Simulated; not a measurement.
# Calculated records

```
Na3B20 (Cmmm) as a reference phase
1.0
     2.83807   -9.30974    0.00000
     2.83807    9.30974    0.00000
     0.00000    0.00000    4.12779
Na B
3 20
Direct
  0.36368 0.63632 0.00000
  0.63632 0.36368 0.00000
  0.00000 0.00000 0.00000
  0.74409 0.25591 0.50000
  0.25591 0.74409 0.50000
  0.43128 0.02647 0.50000
  0.17405 0.82595 0.20796
  0.82595 0.17405 0.20796
  0.82595 0.17405 0.79204
  0.17405 0.82595 0.79204
  0.50000 0.50000 0.20109
  0.50000 0.50000 0.79891
  0.70276 0.60891 0.50000
  0.29724 0.39109 0.50000
  0.60891 0.70276 0.50000
  0.39109 0.29724 0.50000
  0.96534 0.73473 0.50000
  0.03466 0.26527 0.50000
  0.73473 0.96534 0.50000
  0.26527 0.03466 0.50000
  0.97353 0.56872 0.50000
  0.02647 0.43128 0.50000
  0.56872 0.97353 0.50000
# method: plane-wave PAW DFT, r2SCAN; relaxation of a reference phase for chemical potentials; PAW set soft_1
# program: unnamed code
# settings: cutoff 500 eV, 7×7×9 k-mesh, smearing width 0.05 eV, PAW set soft 1
# cost: 1 run, 98 s in all on 4 threads of Arm Neoverse V2, shared host (the runs of this entry)
# formation energy from Na (bcc) and B (alpha-rhombohedral (B12)): -0.097 eV/atom
# volume per atom, start and end: 9.48 and 9.48 Å³
# cell vectors at the end, lengths: 9.733, 9.733, 4.128 Å
```

[Logs are printed without paths, hosts, clocks, repeated set-up lines and the standing remarks that a program may print on its own settings, such as how far it seeks lower states.]

[Hosts, paths, dates, database ids (printed as entryN), source tags and the programs' standing remarks are cut or masked in the printed files.]
